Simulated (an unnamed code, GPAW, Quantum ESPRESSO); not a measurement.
# Simulated XPS, UPS and emission spectra of Li2O, part 4 of 9

Wanted: projected DOS of Li2O, weighted into photoemission and X-ray emission spectra, at several levels of theory.

unnamed code, Quantum ESPRESSO 7.5 and GPAW 26.7.0; DFT, PBE, plane-wave PAW, default files, scalar-relativistic (the session's first sound run).

So far. Step 3 (With PBEsol): At this level the gap is 4.84 eV on the path. Step 6 (The same cell in Quantum ESPRESSO): At this level the gap is 5.01 eV on the k-mesh of the self-consistent run, which can miss the band edges.

### Step 7. Quantum ESPRESSO: denser mesh

Level of this step: DFT, PBE, plane waves, ultrasoft GBRV pseudopotentials, scalar-relativistic (Quantum ESPRESSO).

The levels for the density of states are solved on the fixed potential, without another SCF cycle.

nscf.in

```
&control
  calculation = 'nscf'
  prefix = 'pes'
  outdir = './tmp'
  pseudo_dir = './pp'
  verbosity = 'high'
/
&system
  ibrav = 0
  nat = 3
  ntyp = 2
  ecutwfc = 40.0
  ecutrho = 200.0
  occupations = 'smearing'
  nbnd = 16
  smearing = 'fd'
  degauss = 0.00147
/
&electrons
  conv_thr = 3e-09
  mixing_beta = 0.5
  electron_maxstep = 120
  diago_full_acc = .true.
/
ATOMIC_SPECIES
O 15.9990 o_pbe_v1.2.uspp.F.UPF
Li 6.9400 li_pbe_v1.4.uspp.F.UPF
CELL_PARAMETERS angstrom
 0.000000000 2.305000000 2.305000000
 2.305000000 0.000000000 2.305000000
 2.305000000 2.305000000 0.000000000
ATOMIC_POSITIONS crystal
O 0.000000000 0.000000000 0.000000000
Li 0.750000000 0.750000000 0.750000000
Li 0.250000000 0.250000000 0.250000000
K_POINTS automatic
16 16 16 0 0 0
```

The run is started by

```bash
$ OMP_NUM_THREADS=1 mpirun -n 4 pw.x -nk 4 -in nscf.in > nscf.out
```

What it wrote:

```text
[banner, memory and clock lines left out]
Program PWSCF v.7.5 starts

          URL

     Atomic positions and unit cell read from directory:
     ./tmp/pes.save/

     Message from routine setup:
     using ibrav=0 with symmetry is DISCOURAGED, use correct ibrav instead

     G-vector sticks info

     bravais-lattice index     =            0
     lattice parameter (alat)  =       6.1601  a.u.
     unit-cell volume          =     165.2873 (a.u.)^3
     number of atoms/cell      =            3
     number of atomic types    =            2
     number of electrons       =        12.00
     number of Kohn-Sham states=           16
     kinetic-energy cutoff     =      40.0000  Ry
     charge density cutoff     =     200.0000  Ry
     Exchange-correlation=  SLA  PW   PBX  PBC
                           (   1   4   3   4   0   0   0)

     celldm(1)=   6.160058  celldm(2)=   0.000000  celldm(3)=   0.000000
     celldm(4)=   0.000000  celldm(5)=   0.000000  celldm(6)=   0.000000

     crystal axes: (cart. coord. in units of alat)
               a(1) = (   0.000000   0.707107   0.707107 )
               a(2) = (   0.707107   0.000000   0.707107 )
               a(3) = (   0.707107   0.707107   0.000000 )

     reciprocal axes: (cart. coord. in units 2 pi/alat)
               b(1) = ( -0.707107  0.707107  0.707107 )
               b(2) = (  0.707107 -0.707107  0.707107 )
               b(3) = (  0.707107  0.707107 -0.707107 )

     PseudoPot. # 1 for O  read from file:
     ./pp/o_pbe_v1.2.uspp.F.UPF
     Pseudo is Ultrasoft + core correction, Zval =  6.0
     Generated by new atomic code, or converted to UPF format
     Using radial grid of  737 points,  5 beta functions with:
                l(1) =   0
                l(2) =   0
                l(3) =   1
                l(4) =   1
                l(5) =   2
     Q(r) pseudized with  8 coefficients,  rinner =    0.900   0.900   0.900
                                                       0.900   0.900

     PseudoPot. # 2 for Li read from file:
     ./pp/li_pbe_v1.4.uspp.F.UPF
     Pseudo is Ultrasoft, Zval =  3.0
     Generated by new atomic code, or converted to UPF format
     Using radial grid of  751 points,  5 beta functions with:
                l(1) =   0
                l(2) =   0
                l(3) =   0
                l(4) =   1
                l(5) =   1
     Q(r) pseudized with 10 coefficients,  rinner =    1.150   1.150   1.150

     atomic species   valence    mass     pseudopotential
     O                 6.00    15.99900     O ( 1.00)
     Li                3.00     6.94000     Li( 1.00)

     48 Sym. Ops., with inversion, found

                                    s                        frac. trans.

      isym =  1     identity

 cryst.   s( 1) = (     1          0          0      )
                  (     0          1          0      )
                  (     0          0          1      )

 cart.    s( 1) = (  1.0000000 -0.0000000  0.0000000 )
                  ( -0.0000000  1.0000000  0.0000000 )
                  ( -0.0000000  0.0000000  1.0000000 )

      isym =  2     180 deg rotation - cart. axis [0,0,1]

 cryst.   s( 2) = (     0          1         -1      )
                  (     1          0         -1      )
                  (     0          0         -1      )

 cart.    s( 2) = ( -1.0000000  0.0000000  0.0000000 )
                  (  0.0000000 -1.0000000  0.0000000 )
                  (  0.0000000 -0.0000000  1.0000000 )

      isym =  3     180 deg rotation - cart. axis [0,1,0]

 cryst.   s( 3) = (     0         -1          1      )
                  (     0         -1          0      )
                  (     1         -1          0      )

 cart.    s( 3) = ( -1.0000000 -0.0000000 -0.0000000 )
                  (  0.0000000  1.0000000 -0.0000000 )
                  (  0.0000000  0.0000000 -1.0000000 )

      isym =  4     180 deg rotation - cart. axis [1,0,0]

 cryst.   s( 4) = (    -1          0          0      )
                  (    -1          0          1      )
                  (    -1          1          0      )

 cart.    s( 4) = (  1.0000000  0.0000000 -0.0000000 )
                  ( -0.0000000 -1.0000000 -0.0000000 )
                  ( -0.0000000 -0.0000000 -1.0000000 )

      isym =  5     180 deg rotation - cart. axis [1,1,0]

 cryst.   s( 5) = (    -1          0          1      )
[...]
cart.    s( 5) = ( -0.0000000  1.0000000 -0.0000000 )
[...]
isym =  6     180 deg rotation - cart. axis [1,-1,0]

 cryst.   s( 6) = (     0         -1          0      )
[...]
cart.    s( 6) = (  0.0000000 -1.0000000 -0.0000000 )
[...]
isym =  7      90 deg rotation - cart. axis [0,0,-1]

 cryst.   s( 7) = (     0          1          0      )
[...]
cart.    s( 7) = (  0.0000000  1.0000000  0.0000000 )
[...]
isym =  8      90 deg rotation - cart. axis [0,0,1]

 cryst.   s( 8) = (     1          0         -1      )
[...]
cart.    s( 8) = ( -0.0000000 -1.0000000  0.0000000 )
[...]
isym =  9     180 deg rotation - cart. axis [1,0,1]

 cryst.   s( 9) = (    -1          1          0      )
[...]
cart.    s( 9) = (  0.0000000  0.0000000  1.0000000 )
[...]
isym = 10     180 deg rotation - cart. axis [-1,0,1]

 cryst.   s(10) = (     0          0         -1      )
[...]
cart.    s(10) = ( -0.0000000  0.0000000 -1.0000000 )
[...]
isym = 11      90 deg rotation - cart. axis [0,1,0]

 cryst.   s(11) = (     0          0          1      )
[...]
cart.    s(11) = ( -0.0000000 -0.0000000  1.0000000 )
[...]
isym = 12      90 deg rotation - cart. axis [0,-1,0]

 cryst.   s(12) = (     1         -1          0      )
[...]
cart.    s(12) = (  0.0000000 -0.0000000 -1.0000000 )
[...]
isym = 13     180 deg rotation - cart. axis [0,1,1]

 cryst.   s(13) = (     1          0          0      )
[...]
cart.    s(13) = ( -1.0000000  0.0000000 -0.0000000 )
[...]
isym = 14     180 deg rotation - cart. axis [0,1,-1]

 cryst.   s(14) = (    -1          0          0      )
[...]
cart.    s(14) = ( -1.0000000 -0.0000000  0.0000000 )
[...]
isym = 15      90 deg rotation - cart. axis [-1,0,0]

 cryst.   s(15) = (     0         -1          1      )
[...]
cart.    s(15) = (  1.0000000 -0.0000000 -0.0000000 )
[...]
k = 0.1768 0.1768-0.1768 (   703 PWs)   bands (ev):

[...]
occupation numbers
[...]
k = 0.2210 0.2210-0.2210 (   697 PWs)   bands (ev):

[...]
occupation numbers
[...]
k = 0.2652 0.2652-0.2652 (   709 PWs)   bands (ev):

[...]
occupation numbers
[...]
k = 0.3094 0.3094-0.3094 (   709 PWs)   bands (ev):

[...]
occupation numbers
[...]
k =-0.3536-0.3536 0.3536 (   718 PWs)   bands (ev):

[...]
occupation numbers
[...]
k = 0.0884 0.0000 0.0000 (   717 PWs)   bands (ev):

[...]
occupation numbers
[...]
k = 0.1326 0.0442-0.0442 (   701 PWs)   bands (ev):

[...]
occupation numbers
[...]
k = 0.1768 0.0884-0.0884 (   697 PWs)   bands (ev):

[...]
occupation numbers
[...]
k = 0.2210 0.1326-0.1326 (   702 PWs)   bands (ev):

[...]
occupation numbers
[...]
k = 0.2652 0.1768-0.1768 (   709 PWs)   bands (ev):

[...]
occupation numbers
[...]
k = 0.3094 0.2210-0.2210 (   713 PWs)   bands (ev):

[...]
occupation numbers
[...]
k = 0.3536 0.2652-0.2652 (   711 PWs)   bands (ev):

[...]
occupation numbers
[...]
k =-0.3094-0.3977 0.3977 (   709 PWs)   bands (ev):

[...]
k =-0.2652-0.3536 0.3536 (   715 PWs)   bands (ev):

[...]
k =-0.2210-0.3094 0.3094 (   711 PWs)   bands (ev):

[...]
k =-0.1768-0.2652 0.2652 (   710 PWs)   bands (ev):

[...]
k =-0.1326-0.2210 0.2210 (   709 PWs)   bands (ev):

[...]
k =-0.0884-0.1768 0.1768 (   708 PWs)   bands (ev):

[...]
k =-0.0442-0.1326 0.1326 (   705 PWs)   bands (ev):

[...]
k = 0.0000-0.0884 0.0884 (   705 PWs)   bands (ev):

[...]
k = 0.1768 0.0000 0.0000 (   697 PWs)   bands (ev):

[...]
k = 0.2210 0.0442-0.0442 (   695 PWs)   bands (ev):

[...]
k = 0.2652 0.0884-0.0884 (   697 PWs)   bands (ev):

[...]
k = 0.3094 0.1326-0.1326 (   708 PWs)   bands (ev):

[...]
k =-0.2652-0.4419 0.4419 (   707 PWs)   bands (ev):

[...]
k =-0.2210-0.3977 0.3977 (   705 PWs)   bands (ev):

[...]
k =-0.1768-0.3536 0.3536 (   708 PWs)   bands (ev):

[...]
k =-0.1326-0.3094 0.3094 (   705 PWs)   bands (ev):

[...]
k =-0.0884-0.2652 0.2652 (   709 PWs)   bands (ev):

[...]
k =-0.0442-0.2210 0.2210 (   708 PWs)   bands (ev):

[...]
k = 0.0000-0.1768 0.1768 (   694 PWs)   bands (ev):

[...]
k = 0.2652-0.0000 0.0000 (   697 PWs)   bands (ev):

[...]
k =-0.2210-0.4861 0.4861 (   704 PWs)   bands (ev):

[...]
k =-0.1768-0.4419 0.4419 (   704 PWs)   bands (ev):

[...]
k = 0.0000-0.2652 0.2652 (   714 PWs)   bands (ev):

[...]
k = 0.3536 0.0000 0.0000 (   713 PWs)   bands (ev):

[...]
k = 0.0000-0.3536 0.3536 (   708 PWs)   bands (ev):

[...]
k = 0.5303-0.0000 0.0000 (   701 PWs)   bands (ev):

[...]
k = 0.0000-0.5303 0.5303 (   706 PWs)   bands (ev):

[...]
k =-0.7071 0.0000 0.0000 (   692 PWs)   bands (ev):

[...]
k = 0.1768 0.0884 0.0000 (   701 PWs)   bands (ev):

[...]
k = 0.2652 0.0884 0.0000 (   697 PWs)   bands (ev):

[...]
k = 0.3536 0.1768-0.0884 (   708 PWs)   bands (ev):

[...]
k = 0.3977 0.2210-0.1326 (   706 PWs)   bands (ev):

[...]
k = 0.0000-0.1768 0.2652 (   699 PWs)   bands (ev):

[...]
k = 0.3536 0.0884-0.0000 (   707 PWs)   bands (ev):

[...]
k = 0.3977 0.1326-0.0442 (   703 PWs)   bands (ev):

[...]
k = 0.4419 0.1768-0.0884 (   698 PWs)   bands (ev):

[...]
k = 0.0000-0.2652 0.3536 (   712 PWs)   bands (ev):

[...]
k = 0.4419 0.0884 0.0000 (   702 PWs)   bands (ev):

[...]
k = 0.4861 0.1326-0.0442 (   706 PWs)   bands (ev):

[...]
k = 0.0000-0.3536 0.4419 (   703 PWs)   bands (ev):

[...]
k = 0.5303 0.0884 0.0000 (   705 PWs)   bands (ev):

[...]
k = 0.0000-0.4419 0.5303 (   705 PWs)   bands (ev):

[...]
k =-0.7071 0.0884 0.0000 (   716 PWs)   bands (ev):

[...]
k = 0.3536 0.1768 0.0000 (   708 PWs)   bands (ev):

[...]
k = 0.3977 0.2210-0.0442 (   704 PWs)   bands (ev):

[...]
k = 0.4419 0.1768-0.0000 (   704 PWs)   bands (ev):

[...]
k = 0.0000-0.2652 0.4419 (   704 PWs)   bands (ev):

[...]
k = 0.0000-0.3536 0.5303 (   712 PWs)   bands (ev):

[...]
k =-0.0442-0.4861 0.6629 (   709 PWs)   bands (ev):

[...]
k =-0.0000-0.4419 0.6187 (   713 PWs)   bands (ev):

[...]
k =-0.7071 0.1768-0.0000 (   708 PWs)   bands (ev):

[...]
k =-0.1768-0.4419 0.7071 (   703 PWs)   bands (ev):

[...]
occupation numbers
[...]
k =-0.1326-0.3977 0.6629 (   708 PWs)   bands (ev):

[...]
occupation numbers
[...]
k =-0.0884-0.3536 0.6187 (   708 PWs)   bands (ev):

[...]
occupation numbers
[...]
k =-0.0884-0.4419 0.7071 (   706 PWs)   bands (ev):

[...]
occupation numbers
[...]
k =-0.0442-0.3977 0.6629 (   710 PWs)   bands (ev):

[...]
occupation numbers
[...]
k =-0.0000-0.3536 0.6187 (   706 PWs)   bands (ev):

[...]
occupation numbers
[...]
k =-0.7071 0.2652 0.0000 (   712 PWs)   bands (ev):

   -39.9414 -39.8995 -12.3060   1.0528   1.2906   1.3721   9.5749  13.8861
    16.7871  17.2429  20.0266  22.4081  25.3024  27.0545  28.5406  29.0951

     occupation numbers
     1.0000   1.0000   1.0000   1.0000   1.0000   1.0000   0.0000   0.0000
     0.0000   0.0000   0.0000   0.0000   0.0000   0.0000   0.0000   0.0000

          k =-0.7071 0.3536 0.0000 (   700 PWs)   bands (ev):

   -39.9205 -39.9205 -12.3041   0.9947   1.3319   1.3319  10.0389  13.3213
    17.0114  17.0114  21.0800  21.0800  26.0333  27.2849  27.7407  28.7265

     occupation numbers
     1.0000   1.0000   1.0000   1.0000   1.0000   1.0000   0.0000   0.0000
     0.0000   0.0000   0.0000   0.0000   0.0000   0.0000   0.0000   0.0000

     the Fermi energy is     4.8221 ev
     (compare with:     4.6468 eV, computed in scf)

     XML data file, pseudopotentials, collected wavefunctions

```

Numbers from this step:

| Item | Value |
| --- | --- |
| Fermi energy | 4.822 eV |

(Continued in part 5 of 9.)

[Logs are printed without paths, hosts, clocks, repeated set-up lines and the standing remarks that a program may print on its own settings, such as how far it seeks lower states.]

[Hosts, paths, dates, database ids (printed as entryN), source tags and the programs' standing remarks are cut or masked in the printed files.]

[Maps of the electrostatic potential energy from the unnamed code leave out the sawtooth potential of an applied field or a dipole correction, so their vacuum need not be flat; work functions include it.]

[Peak lists hold at most the 14 tallest peaks of each spectrum; further lines can be left out.]
